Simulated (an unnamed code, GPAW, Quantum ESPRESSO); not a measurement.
# Simulated XPS, UPS and emission spectra of MnS, part 4 of 8

Wanted: projected DOS of MnS, weighted into photoemission and X-ray emission spectra, at several levels of theory.

unnamed code, Quantum ESPRESSO 7.5 and GPAW 26.7.0; DFT, PBE, plane-wave PAW, default files, scalar-relativistic (the session's first sound run).

So far. Step 2 (The base run): At the Fermi level the DOS is 0.94 states/eV a cell, and on the broadened curves Mn 3d holds 60 % of the total there.

## 6. The same cell in Quantum ESPRESSO

This step: DFT, PBE, plane waves, ultrasoft GBRV pseudopotentials, scalar-relativistic (Quantum ESPRESSO 7.5).

The main run's cell is run in Quantum ESPRESSO, with other potentials, to see which digits hang on the program.

Input file scf.in:

```
&control
  calculation = 'scf'
  prefix = 'pes'
  outdir = './tmp'
  pseudo_dir = './pp'
  tprnfor = .true.
  tstress = .true.
/
&system
  ibrav = 0
  nat = 2
  ntyp = 2
  ecutwfc = 40.0
  ecutrho = 200.0
  occupations = 'smearing'
  nbnd = 20
  smearing = 'fd'
  degauss = 0.00367
  nspin = 2
  starting_magnetization(1) = 0.267
/
&electrons
  conv_thr = 2e-09
  mixing_beta = 0.3
  electron_maxstep = 120
/
ATOMIC_SPECIES
Mn 54.9380 mn_pbe_v1.5.uspp.F.UPF
S 32.0600 s_pbe_v1.4.uspp.F.UPF
CELL_PARAMETERS angstrom
 1.829996014 1.056548691 2.970920278
 -1.829996014 1.056548691 2.970920278
 0.000000000 -2.113097382 2.970920278
ATOMIC_POSITIONS crystal
Mn 0.000000000 0.000000000 0.000000000
S 0.500000000 0.500000000 0.500000000
K_POINTS automatic
14 14 14 0 0 0
```

The run is started by

```bash
$ OMP_NUM_THREADS=1 mpirun -n 2 pw.x -nk 2 -in scf.in > scf.out
```

The program printed:

```text
Program PWSCF v.7.5 starts

     This program is part of the open-source Quantum ESPRESSO suite
     for quantum simulation of materials; please cite
         "P. Giannozzi et al., J. Phys.:Condens. Matter 21 395502 (2009);
         "P. Giannozzi et al., J. Phys.:Condens. Matter 29 465901 (2017);
         "P. Giannozzi et al., J. Chem. Phys. 152 154105 (2020);
          URL
     in publications or presentations arising from this work. More details at

     Parallel version (MPI & OpenMP), running on       2 processor cores
     Number of MPI processes:                 2
     Threads/MPI process:                     1

     MPI processes distributed on     1 nodes
     47798 MiB available memory on the printing compute node when the environment starts

     Current dimensions of program PWSCF are:
     Max number of different atomic species (ntypx) = 10
     Max number of k-points (npk) =  40000
     Max angular momentum in pseudopotentials (lmaxx) =  4
     Message from routine setup:
     using ibrav=0 with symmetry is DISCOURAGED, use correct ibrav instead

     K-points division:     npool     =       2
     Subspace diagonalization in iterative solution of the eigenvalue problem:
     a serial algorithm will be used

     G-vector sticks info
     --------------------
     sticks:   dense  smooth     PW     G-vecs:    dense   smooth      PW
     Sum         653     515    169                11095     7853    1471

     Using Slab Decomposition

     bravais-lattice index     =            0
     lattice parameter (alat)  =       6.8895  a.u.
     unit-cell volume          =     232.5833 (a.u.)^3
     number of atoms/cell      =            2
     number of atomic types    =            2
     number of electrons       =        21.00
     number of Kohn-Sham states=           20
     kinetic-energy cutoff     =      40.0000  Ry
     charge density cutoff     =     200.0000  Ry
     scf convergence threshold =      2.0E-09
     mixing beta               =       0.3000
     number of iterations used =            8  plain     mixing
     Exchange-correlation=  SLA  PW   PBX  PBC
                           (   1   4   3   4   0   0   0)

     celldm(1)=   6.889483  celldm(2)=   0.000000  celldm(3)=   0.000000
     celldm(4)=   0.000000  celldm(5)=   0.000000  celldm(6)=   0.000000

     crystal axes: (cart. coord. in units of alat)
               a(1) = (   0.501952   0.289802   0.814898 )
               a(2) = (  -0.501952   0.289802   0.814898 )
               a(3) = (   0.000000  -0.579604   0.814898 )

     reciprocal axes: (cart. coord. in units 2 pi/alat)
               b(1) = (  0.996111  0.575105  0.409049 )
               b(2) = ( -0.996111  0.575105  0.409049 )
               b(3) = (  0.000000 -1.150210  0.409049 )

     PseudoPot. # 1 for Mn read from file:
     ./pp/mn_pbe_v1.5.uspp.F.UPF
     Pseudo is Ultrasoft + core correction, Zval = 15.0
     Generated by new atomic code, or converted to UPF format
     Using radial grid of  859 points,  6 beta functions with:
                l(1) =   0
                l(2) =   0
                l(3) =   1
                l(4) =   1
                l(5) =   2
                l(6) =   2
     Q(r) pseudized with  8 coefficients,  rinner =    0.950   0.950   0.950
                                                       0.950   0.950

     PseudoPot. # 2 for S  read from file:
     ./pp/s_pbe_v1.4.uspp.F.UPF
     Pseudo is Ultrasoft + core correction, Zval =  6.0
     Generated by new atomic code, or converted to UPF format
     Using radial grid of  907 points,  6 beta functions with:
                l(1) =   0
                l(2) =   0
                l(3) =   1
                l(4) =   1
                l(5) =   2
                l(6) =   2
     Q(r) pseudized with  8 coefficients,  rinner =    1.300   1.300   1.300
                                                       1.300   1.300

     atomic species   valence    mass     pseudopotential
     Mn               15.00    54.93800     Mn( 1.00)
     S                 6.00    32.06000     S ( 1.00)

     Starting magnetic structure
     atomic species   magnetization
     Mn              0.267
     S               0.000

     12 Sym. Ops., with inversion, found

   Cartesian axes

     site n.     atom                  positions (alat units)
         1        Mn     tau(   1) = (   0.0000000   0.0000000   0.0000000  )
         2        S      tau(   2) = (   0.0000000   0.0000000   1.2223469  )

     number of k points=   288  Fermi-Dirac smearing, width (Ry)=  0.0037

     Number of k-points >= 100: set verbosity='high' to print them.

     Dense  grid:    11095 G-vectors     FFT dimensions: (  32,  32,  32)

     Smooth grid:     7853 G-vectors     FFT dimensions: (  27,  27,  27)

     Check: negative core charge=   -0.000043
     Generating pointlists ...
     new r_m :   0.2923 (alat units)  2.0135 (a.u.) for type    1
     new r_m :   0.2923 (alat units)  2.0135 (a.u.) for type    2

     Initial potential from superposition of free atoms

     starting charge      20.4999, renormalised to      21.0000
     Starting wfcs are   17 randomized atomic wfcs +    3 random wfcs

     Self-consistent Calculation

     iteration #  1     ecut=    40.00 Ry     beta= 0.30
     Davidson diagonalization with overlap
     ethr =  1.00E-02,  avg # of iterations =  6.5

     total energy              =    -235.18064543 Ry
     estimated scf accuracy    <       0.73275604 Ry

     total magnetization       =     4.30 Bohr mag/cell
     absolute magnetization    =     4.30 Bohr mag/cell

     iteration #  2     ecut=    40.00 Ry     beta= 0.30
     Davidson diagonalization with overlap
     ethr =  3.49E-03,  avg # of iterations =  1.7

     total energy              =    -235.35729537 Ry
     estimated scf accuracy    <       0.08179217 Ry

     total magnetization       =     4.31 Bohr mag/cell
     absolute magnetization    =     4.31 Bohr mag/cell

     iteration #  3     ecut=    40.00 Ry     beta= 0.30
     Davidson diagonalization with overlap
     ethr =  3.89E-04,  avg # of iterations =  1.4

     total energy              =    -235.37487767 Ry
[...]
total energy              =    -235.37934390 Ry
     estimated scf accuracy    <       0.00586614 Ry

     total magnetization       =     4.59 Bohr mag/cell
     absolute magnetization    =     4.59 Bohr mag/cell

     iteration # 12     ecut=    40.00 Ry     beta= 0.30
     Davidson diagonalization with overlap
     ethr =  4.80E-07,  avg # of iterations =  1.0

     negative rho (up, down):  0.000E+00 5.563E-04

     total energy              =    -235.37955917 Ry
     estimated scf accuracy    <       0.00554811 Ry

     total magnetization       =     4.59 Bohr mag/cell
     absolute magnetization    =     4.59 Bohr mag/cell

     iteration # 13     ecut=    40.00 Ry     beta= 0.30
     Davidson diagonalization with overlap
     ethr =  4.80E-07,  avg # of iterations =  2.0

     negative rho (up, down):  0.000E+00 5.489E-04

     total energy              =    -235.37971341 Ry
     estimated scf accuracy    <       0.00759782 Ry

     total magnetization       =     4.58 Bohr mag/cell
     absolute magnetization    =     4.58 Bohr mag/cell

     iteration # 14     ecut=    40.00 Ry     beta= 0.30
     Davidson diagonalization with overlap
     ethr =  4.80E-07,  avg # of iterations =  1.8

     negative rho (up, down):  0.000E+00 6.443E-04

     total energy              =    -235.37739907 Ry
     estimated scf accuracy    <       0.00924027 Ry

     total magnetization       =     4.58 Bohr mag/cell
     absolute magnetization    =     4.58 Bohr mag/cell

     iteration # 15     ecut=    40.00 Ry     beta= 0.30
     Davidson diagonalization with overlap
     ethr =  4.80E-07,  avg # of iterations =  3.9

     negative rho (up, down):  0.000E+00 6.342E-04

     total energy              =    -235.37917208 Ry
     estimated scf accuracy    <       0.00008832 Ry

     total magnetization       =     4.63 Bohr mag/cell
     absolute magnetization    =     4.63 Bohr mag/cell

     iteration # 16     ecut=    40.00 Ry     beta= 0.30
     Davidson diagonalization with overlap
     ethr =  4.21E-07,  avg # of iterations =  1.0

     negative rho (up, down):  0.000E+00 6.337E-04

     total energy              =    -235.37917240 Ry
     estimated scf accuracy    <       0.00003452 Ry

     total magnetization       =     4.63 Bohr mag/cell
     absolute magnetization    =     4.63 Bohr mag/cell

     iteration # 17     ecut=    40.00 Ry     beta= 0.30
     Davidson diagonalization with overlap
     ethr =  1.64E-07,  avg # of iterations =  1.0

     negative rho (up, down):  0.000E+00 6.327E-04

     total energy              =    -235.37916390 Ry
     estimated scf accuracy    <       0.00002207 Ry

     total magnetization       =     4.63 Bohr mag/cell
     absolute magnetization    =     4.63 Bohr mag/cell

     iteration # 18     ecut=    40.00 Ry     beta= 0.30
     Davidson diagonalization with overlap
     ethr =  1.05E-07,  avg # of iterations =  2.0

     negative rho (up, down):  0.000E+00 6.336E-04

     total energy              =    -235.37916682 Ry
     estimated scf accuracy    <       0.00000054 Ry

     total magnetization       =     4.63 Bohr mag/cell
     absolute magnetization    =     4.63 Bohr mag/cell

     iteration # 19     ecut=    40.00 Ry     beta= 0.30
     Davidson diagonalization with overlap
     ethr =  2.56E-09,  avg # of iterations =  2.0

     negative rho (up, down):  0.000E+00 6.335E-04

     total energy              =    -235.37916689 Ry
     estimated scf accuracy    <       0.00000006 Ry

     total magnetization       =     4.63 Bohr mag/cell
     absolute magnetization    =     4.63 Bohr mag/cell

     iteration # 20     ecut=    40.00 Ry     beta= 0.30
     Davidson diagonalization with overlap
     ethr =  2.99E-10,  avg # of iterations =  1.8

     negative rho (up, down):  0.000E+00 6.338E-04

     total energy              =    -235.37916689 Ry
     estimated scf accuracy    <       0.00000001 Ry

     total magnetization       =     4.63 Bohr mag/cell
     absolute magnetization    =     4.63 Bohr mag/cell

     iteration # 21     ecut=    40.00 Ry     beta= 0.30
     Davidson diagonalization with overlap
     ethr =  6.14E-11,  avg # of iterations =  2.4

     negative rho (up, down):  0.000E+00 6.336E-04

     total energy              =    -235.37916690 Ry
     estimated scf accuracy    <          7.9E-09 Ry

     total magnetization       =     4.63 Bohr mag/cell
     absolute magnetization    =     4.63 Bohr mag/cell

     iteration # 22     ecut=    40.00 Ry     beta= 0.30
     Davidson diagonalization with overlap
     ethr =  3.75E-11,  avg # of iterations =  2.0

     negative rho (up, down):  0.000E+00 6.338E-04

     total energy              =    -235.37916690 Ry
     estimated scf accuracy    <          4.5E-09 Ry

     total magnetization       =     4.63 Bohr mag/cell
     absolute magnetization    =     4.63 Bohr mag/cell

     iteration # 23     ecut=    40.00 Ry     beta= 0.30
     Davidson diagonalization with overlap
     ethr =  2.13E-11,  avg # of iterations =  1.5

     negative rho (up, down):  0.000E+00 6.338E-04

     Magnetic moment per site  (integrated on atomic sphere of radius R)
     atom   1 (R=0.292)  charge= 13.1796  magn=  4.1459
     atom   2 (R=0.292)  charge=  4.6197  magn=  0.1375

     End of self-consistent calculation

     Number of k-points >= 100: set verbosity='high' to print the bands.

     the Fermi energy is    10.7189 ev

!    total energy              =    -235.37916690 Ry
     estimated scf accuracy    <          4.5E-10 Ry
     smearing contrib. (-TS)   =      -0.00061647 Ry
     internal energy E=F+TS    =    -235.37855043 Ry

     The total energy is F=E-TS. E is the sum of the following terms:
     one-electron contribution =    -130.90683043 Ry
     hartree contribution      =      73.41007039 Ry
     xc contribution           =     -35.20833450 Ry
     ewald contribution        =    -142.67345589 Ry

     total magnetization       =     4.63 Bohr mag/cell
     absolute magnetization    =     4.63 Bohr mag/cell

     convergence has been achieved in  23 iterations

     negative rho (up, down):  0.000E+00 6.338E-04

     Forces acting on atoms (cartesian axes, Ry/au):

     atom    1 type  1   force =     0.00000000    0.00000000    0.00000000
     atom    2 type  2   force =     0.00000000    0.00000000    0.00000000

     Total force =     0.000000     Total SCF correction =     0.000000

     Computing stress (Cartesian axis) and pressure

     negative rho (up, down):  0.000E+00 6.338E-04
          total   stress  (Ry/bohr**3)                   (kbar)     P=      -18.79
  -0.00013802   0.00000000  -0.00000000          -20.30        0.00       -0.00
  -0.00000000  -0.00013802   0.00000000           -0.00      -20.30        0.00
   0.00000000   0.00000000  -0.00010709            0.00        0.00      -15.75

     XML data file, charge density, pseudopotentials, collected wavefunctions

     Called by init_run:

     Called by electrons:

     Called by c_bands:

     Called by *egterg:

     Called by h_psi:

     General routines

     Parallel routines

=------------------------------------------------------------------------------=
   JOB DONE.
=------------------------------------------------------------------------------=
```

Numbers from this step:

```yaml
free_energy: -3202.4967 eV
fermi_energy: 10.72 eV
pressure: -1.879 GPa
absolute_magnetization: 4.63 μB
magnetization: 4.63 μB
site_moments: 4.146, 0.1375 μB
```

The cell carries a net spin moment of 4.63 μB and an absolute one of 4.63 μB.

[end of part 4 of 8]

[Logs are printed without paths, hosts, clocks, repeated set-up lines and the standing remarks that a program may print on its own settings, such as how far it seeks lower states.]

[Hosts, paths, dates, database ids (printed as entryN), source tags and the programs' standing remarks are cut or masked in the printed files.]

[Maps of the electrostatic potential energy from the unnamed code leave out the sawtooth potential of an applied field or a dipole correction, so their vacuum need not be flat; work functions include it.]

[Peak lists hold at most the 14 tallest peaks of each spectrum; further lines can be left out.]
